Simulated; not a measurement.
# The self-interstitial P_i (6-fold void) in BP (F-43m) at charge +1, part 2 of 2

Aim: the structure, spin and electronic states of P_i (6-fold void) in BP (F-43m) with charge +1. The model is a cell of 54 host atoms with 1 P put in.

Plane-wave PAW DFT, r2SCAN; relaxation and single points of a defect supercell at fixed charge in a uniform background.

So far. Step 2 (Geometry, r2SCAN): Among the bonds that opened: B39–P50 1.96 to 2.81 Å; B39–P20 1.96 to 2.81 Å.

## (3) Single point

Level of this step: plane-wave PAW DFT, r2SCAN; single point of a charged defect supercell on the structure relaxed with r2SCAN; PAW set soft_1.

This run also reports how far each state near the gap is spread.

The input, qp1.point/input.yaml:

```yaml
crystal:
  checkpoint: "../qp1.relax.run"
  host: checkpoint
total_charge: 1
basis:
  ecutwfc: 500
  xc_grid: 2
hamiltonian:
  xc: r2scan
  pseudopotentials: { kind: paw, paw: { folder: soft_1 } }
kpoints:
  mp_grid: { grid: [2, 2, 2], shift: [0.5, 0.5, 0.5] }
scf:
  occupations: { method: fixed }
  max_iter: 100
output:
  forces: true
  eigenvalues: true
  charged_corrections:
    epsilon: 9.31
    static_epsilon: 9.42
    defect_position: [0.791667, 0.125, 0.291667]
  eigenstates: { localisation: true }
  populations: true
  band_densities: [{ bands: [v1, v1] }, { bands: [c1, c1] }]
  write_density: true
  write_potential: true
  volumetric_format: npy
checkpoint:
  read: "../qp1.relax.run"
  write: "../qp1.point.run"
  compress: false
  write_wavefunctions: false
  write_every: 100000
```

Launch:

```
$ dft run input.yaml --threads 4 --pin off --max-ram 7536MiB --backend cpu --events-out ev --progress --plain --runs-dir out
```

Numbers of over 12 decimals in the logs are rounded to 6 here.

The log of the run:

```text
[...]
crystal.checkpoint: the structure is that of <dir>, a `relax` run, at its step 16: its result, under r2scan at a charge of 1 e; 55 atoms read, 0 with a starting moment; crystal.structure_sha256 for this input is
[...]
Crystal: 55 atoms, lattice volume = 630.129 Å³
Basis set: ecut = 500 eV, 16049 PW (Γ), exchange–correlation on 144×144×144 points (8 copies of the dense FFT grid, shifted against one another)
Bands: 165, of which v1, the nominal top of the filled ones, is band 110 counted from 1 (109 counted from 0)
Symmetry: 1 space group operations
[...]
k-points: 4 of 8 (time reversal used)
[...]
SCF iter   1: F=—  HF=-25511.528728 eV  |F-HF|=—  |Δ(HF+E_count)|=         —  Δρ=2.18e-6  dr2=2.06e-8  dr2_τ=3.20e-10  ethr=2.96e-11  ⟨swp⟩=3.0  Hψ=1545  notcnv=0
[...]
SCF iter   2: F=-25511.528728 eV  HF=-25511.528728 eV  |F-HF|=5.53e-9  |Δ(HF+E_count)|=   8.93e-9  Δρ=1.35e-6  dr2=7.92e-9  dr2_τ=1.15e-10  ethr=9.34e-12  ⟨swp⟩=9.0  Hψ=3355  notcnv=0
SCF 1 converged in 2 iterations: F = -25511.528728 eV  dr2 = 7.92e-9
[...]
SCF converged after 2 iterations
Free energy (F): -25511.528728 eV
[...]
Internal energy: -25511.528728 eV  (E = F + TS)
E sigma→0 (E₀):  -25511.528728 eV
Fermi energy:    9.785951 eV
[...]
--- Forces (eV/Å), atoms counted from 1 ---
  atom   1  B      0.00175848    -0.00059861     0.00133472
  atom   2  P      0.00171597    -0.00104236    -0.00016312
  atom   3  B     -0.00074077    -0.00417632    -0.00309271
  [... 16 atoms left out ...]
  atom  20  P     -0.00012143    -0.00106467     0.00205621
  [... 1 atom left out ...]
  atom  22  P      0.00040795     0.00039211     0.00108818
  [... 15 atoms left out ...]
  atom  38  P     -0.00006525     0.00022015     0.00052035
  atom  39  B     -0.00306606     0.00163178    -0.00051009
  [... 1 atom left out ...]
  atom  41  B      0.00067053     0.00042738    -0.00209888
  [... 3 atoms left out ...]
  atom  45  B      0.00181050    -0.00162179     0.00127858
  [... 4 atoms left out ...]
  atom  50  P      0.00041282    -0.00122203     0.00029380
  [... 1 atom left out ...]
  atom  52  P      0.00031462    -0.00128237     0.00054378
  [... 2 atoms left out ...]
  atom  55  P     -0.00628916     0.00042367     0.00515904
  max |Σ_I F_I| component: 4.73e-3 eV/Å
--- Charged-cell corrections in eV (Makov–Payne, q = +1.000 e, ε = 9.310 of the electrons, 9.420 with the ions) ---
[...]
E_corr1          = +0.260537  (monopole, q²α_M/2εL)
  F Makov-Payne    = n/a  (the rows are of the electrons' constant alone; dft place-levels tells what screens the charge)
[...]
--- Band table (eV) ---
[...]
[... further k-points left out ...]
--- Löwdin populations: 55 sites ---
  site symbol       q [e]
     0      B      3.6556
     1      P      4.2774
     2      B      3.6037
  [... 16 atoms left out ...]
    19      P      4.3198
  [... 1 atom left out ...]
    21      P      4.2915
  [... 15 atoms left out ...]
    37      P      4.3126
    38      B      3.4295
  [... 1 atom left out ...]
    40      B      3.6251
  [... 3 atoms left out ...]
    44      B      3.6037
  [... 4 atoms left out ...]
    49      P      4.3198
  [... 1 atom left out ...]
    51      P      4.2915
  [... 2 atoms left out ...]
    54      P      4.6164
  spilling = 0.009153 (of n_electrons = 220.000000)
--- Band densities, each state counted as filled ---
  window                                       electrons  max residual (eV)  cut levels
  bands: [v1, v1]                               2.000000             2.8e-9           0
  bands: [c1, c1]                               2.000000             2.8e-5           0
```

It took 11 s on 4 threads of Intel Xeon 6975P-C (Granite Rapids), shared host; peak memory 2.6 GiB.

From eigenstates.tsv, first k-point; energies on the run's zero. The participation number counts the atoms that a state is spread over, of 55; bands count from 0.

```
spin  band  energy (eV)  occupation  participation  largest share on  share
both   104        8.239        2.00           51.0               B35   0.03
both   105        8.351        2.00           47.3               P34   0.05
both   106        8.537        2.00           19.2               P55   0.16
both   107        8.939        2.00           15.3               P55   0.21
both   108        9.182        2.00           52.6               B19   0.03
both   109        9.261        2.00           49.1               P55   0.06
both   110       10.485        0.00            9.8               B39   0.29
both   111       10.678        0.00           16.4               P55   0.16
both   112       11.310        0.00           45.7               P34   0.06
both   113       11.451        0.00           45.5               P42   0.04
both   114       11.526        0.00           49.3               P10   0.03
```

Under r2SCAN at the first k-point of a 2×2×2 shifted mesh, the highest filled state is spread over 49 of 55 atoms, and the lowest empty one, 1.22 eV above it, is spread over 10 of 55 atoms.

Valence electrons by atom (Löwdin), nearest atoms first, with the excess over far atoms of the same element, which can also hold differences between inequivalent host sites (the log counts sites from 0):

```
atom  distance from the centre (Å)  electrons  excess
 P55                          0.78      4.616   0.337
 P38                          1.96      4.313   0.034
  B3                          1.99      3.604  -0.027
 B45                          2.00      3.604  -0.028
 P50                          2.07      4.320   0.041
 P20                          2.08      4.320   0.041
 B39                          2.52      3.429  -0.202
 B41                          2.92      3.625  -0.006
```

Smooth density of the highest filled band in the ab plane at fractional z = 0.292, through the centre, with atoms of P and B within 0.45 Å of it.

Ten steps, logarithmic in the rise over the least value, from '_' (0.03 × 1e-2 Å⁻³) to '@' (3.38 × 1e-2 Å⁻³), each cell a mean:
```
##**##%%%%##++++++++++****++##%%%%####%%%%%%@@%%%%####
##**++**%%%%++==++++==++****++##@@%%**++**##%%@@@@%%%%
##**====**##++--====--==**##**==##%%##==::==**%%@@%%##
++++==----====--====----==**##**++**++==__..==**####**
--==----::..::--====--::--==******++==--..__..--++++++
--::--::::....::==++==--::--==++****++==::..__..--==++
==--::----::::::==**++==------====******==--::..::--++
++========--::::--++**++========++++++++++====------==
========++==--....::==========++++++++++==========----
------======--..::::::::::------==++++==----======----
::::..::--==--------::....--++******==--::::--======--
--..____..--==++====::::..--++##%%%%**--....::--======
--::..____..--======--::::::==**##%%##++::____..::--==
----::..__..::--====--::--======**####**==..____..::--
====--::....::--====--::--++++**++**##**++==::__::====
**==--------::--====++==--==**########******++--::==**
**==----====------====++++++**##%%####****####**--==++
====::::====--==------==++**%%%%%%##++====++####++----
........--========--::::==**%%@@@@%%++++++--==**##**==
==..____..--======--::....==**%%@@%%####%%%%++==**####
**--..____::--======--..__..--**%%%%%%%%%%@@%%++==**##
**++--::....::--======::..__..==**%%@@@@%%%%@@##--++**
******++==----====++**==------==**%%@@@@@@%%%%##====**
########**++==++++++****==++******##%%@@@@@@%%**++++##
```
Columns run along a (9.6 Å), rows up along b (9.6 Å). Atoms in or near the plane, at fractional coordinates: P at (0.25, 0.25), B at (0.02, 0.00), P at (0.25, 0.59), B at (0.00, 0.34), P at (0.26, 0.92), B at (0.00, 0.67), B at (0.33, 0.00), P at (0.58, 0.59), B at (0.33, 0.34), P at (0.58, 0.91), B at (0.33, 0.67), P at (0.92, 0.26), P at (0.92, 0.59), B at (0.67, 0.35) and more.

Smooth density of the lowest empty band in the ab plane at fractional z = 0.292, through the centre, with atoms of P and B within 0.45 Å of it.

Ten steps, logarithmic in the rise over the least value, from '_' (0.03 × 1e-2 Å⁻³) to '@' (3.95 × 1e-2 Å⁻³), each cell a mean:
```
**************##****##%%##++**##****##%%##==%%@@@@##++
++++++++****++**##++++######======##@@@@%%++**@@@@%%**
++++++==++++==++**++--==++**++--==##@@@@@@##**%%@@%%++
==****++====----++++==::::--==**++++##%%%%##****%%%%++
******++==--::..--====--::::==**####++++****++==++****
##****++==--::::--====----::--++##%%##++======----==**
**##**++==--::----======------==**%%%%**==::::..__::++
==****==----::::--==========++++++******==..________::
--====----::------------::==++**##**++==::..__........
::--====++++==----::::::....--++**##**==::____..::::::
....--==**##**==::::::------==++****++==::....::::....
__..::--++****==::--==========++****++==::..__....____
......::--++++==--==++++++++==++******++--..______....
::::::..::----====++********++++++******++--..____::::
----::......::--==**####******++********++==::____::--
----::..____..::--==**##**++==++++******++==--....::--
----::..____..::..::==******++****++++++==--::....::--
::::::..__....::..__..--++##%%%%%%##**==::....__..::::
________....::::..____::==**%%@@@@@@%%**==------::____
::..______......____::--==++**##%%@@@@@@%%**++==::..::
==--::..__________..::==++**##**==**%%@@@@%%**==::..--
++++==--::::::::::------++##%%%%##**##@@@@@@%%**--::==
******++==--======++**====##@@@@@@%%%%@@@@@@@@%%++--++
##********++++**++**%%##++**%%@@@@######%%%%@@@@##++**
```
Columns run along a (9.6 Å), rows up along b (9.6 Å). Atoms in or near the plane, at fractional coordinates: P at (0.25, 0.25), B at (0.02, 0.00), P at (0.25, 0.59), B at (0.00, 0.34), P at (0.26, 0.92), B at (0.00, 0.67), B at (0.33, 0.00), P at (0.58, 0.59), B at (0.33, 0.34), P at (0.58, 0.91), B at (0.33, 0.67), P at (0.92, 0.26), P at (0.92, 0.59), B at (0.67, 0.35) and more.

Valence density in the ab plane at fractional z = 0.292, through the centre, with atoms of P and B within 0.45 Å of it. It is the smooth field of the valence electrons, not physical close to the nuclei.

Values in units of 1e-1 e/Å³, 13 rows by 16 columns, each cell a mean:
```
7.3 7.2 8.9 6.7 8.1 7.9 6.7 8.4 7.0 8.4 7.1 3.9 4.0 6.9 7.5 7.7
6.0 3.1 4.0 5.9 6.0 5.9 3.0 4.1 5.9 5.7 6.8 2.8 1.3 2.8 6.0 6.5
6.1 2.1 1.2 3.3 7.7 6.7 2.4 1.2 3.1 7.4 7.5 3.0 0.9 1.1 4.0 8.2
6.9 4.3 2.4 2.9 5.7 7.0 5.1 3.0 2.9 5.2 7.3 5.6 3.2 2.3 3.5 6.6
6.9 7.5 7.6 6.2 8.0 7.2 7.1 8.0 6.7 7.7 8.4 6.9 7.7 7.2 6.6 8.4
4.9 3.7 6.0 5.5 5.9 6.0 3.5 4.8 6.3 5.2 7.1 4.2 4.2 6.7 4.7 7.0
4.2 1.3 1.6 4.7 8.1 5.8 2.0 1.3 3.2 7.6 8.0 3.1 1.2 2.3 6.1 8.2
6.2 2.7 1.5 2.5 6.2 7.1 4.0 2.4 2.8 5.3 7.9 5.4 2.3 1.6 3.4 7.1
6.7 7.1 6.0 5.4 7.2 7.1 7.3 7.4 6.4 7.5 7.3 6.6 6.7 5.7 5.9 7.6
5.9 5.2 7.6 5.7 7.0 6.9 4.7 6.0 6.6 6.7 6.8 4.6 5.3 7.4 5.1 7.8
4.3 1.7 2.6 5.6 7.3 5.6 2.0 1.5 2.9 5.7 8.1 6.6 4.0 3.9 6.1 7.4
5.7 2.1 1.1 2.8 7.0 6.8 2.6 1.0 1.1 2.5 5.8 6.5 5.7 4.6 3.8 7.2
6.5 6.3 4.3 4.2 6.5 6.9 6.0 4.0 3.5 4.1 4.9 5.9 6.7 7.9 4.9 5.9
```
Columns run along a (9.6 Å), rows up along b (9.6 Å). Atoms in or near the plane, at fractional coordinates: P at (0.25, 0.25), B at (0.02, 0.00), P at (0.25, 0.59), B at (0.00, 0.34), P at (0.26, 0.92), B at (0.00, 0.67), B at (0.33, 0.00), P at (0.58, 0.59), B at (0.33, 0.34), P at (0.58, 0.91), B at (0.33, 0.67), P at (0.92, 0.26), P at (0.92, 0.59), B at (0.67, 0.35) and more.

## (4) Outcome

```json
{"charge": "+1", "total moment": "none, the run has no spin polarisation", "energy gained in the first finished relaxation of this state as set up": "5.52 eV, from the start as set up", "largest displacement from the places given at the start": "0.78 Å", "neighbours of P55": "B 1.76, P 2.08, P 2.08, B 2.40, B 2.40, P 2.55, B 2.61 Å", "highest filled state at the first k-point": "spread over 49 of 55 atoms", "lowest empty state at the first k-point": "1.22 eV above it, spread over 10 of 55 atoms"}
```

At charge +1 the cell relaxes by 5.52 eV from its start (a figure that depends in part on that start) in its first finished relaxation; after the last one (r2SCAN) atoms stand up to 0.78 Å from the places given at the start; at the first k-point the highest filled state is spread over 49 of 55 atoms and the lowest empty one lies 1.22 eV above it. The energy fell by 5.515 eV from the randomly displaced start; against the sites as typed, P55 ends farthest off, by 0.78 Å, once the mean shift is taken out. P55 ends 0.78 Å from where it was put, so the defect's name tells the start alone. Keep in mind: r2SCAN makes the gap too small and tends to spread out bound carriers.

[Logs are printed without paths, hosts, clocks, repeated set-up lines and the standing remarks that a program may print on its own settings, such as how far it seeks lower states.]

[Hosts, paths, dates, database ids (printed as entryN), source tags and the programs' standing remarks are cut or masked in the printed files.]

[A defect's name tells the site on which it was built; relaxed atoms can leave that site.]

[For some hosts the program warned that the k-mesh of the response run may be too coarse for force constants and the static dielectric constant; such warnings are not shown here.]
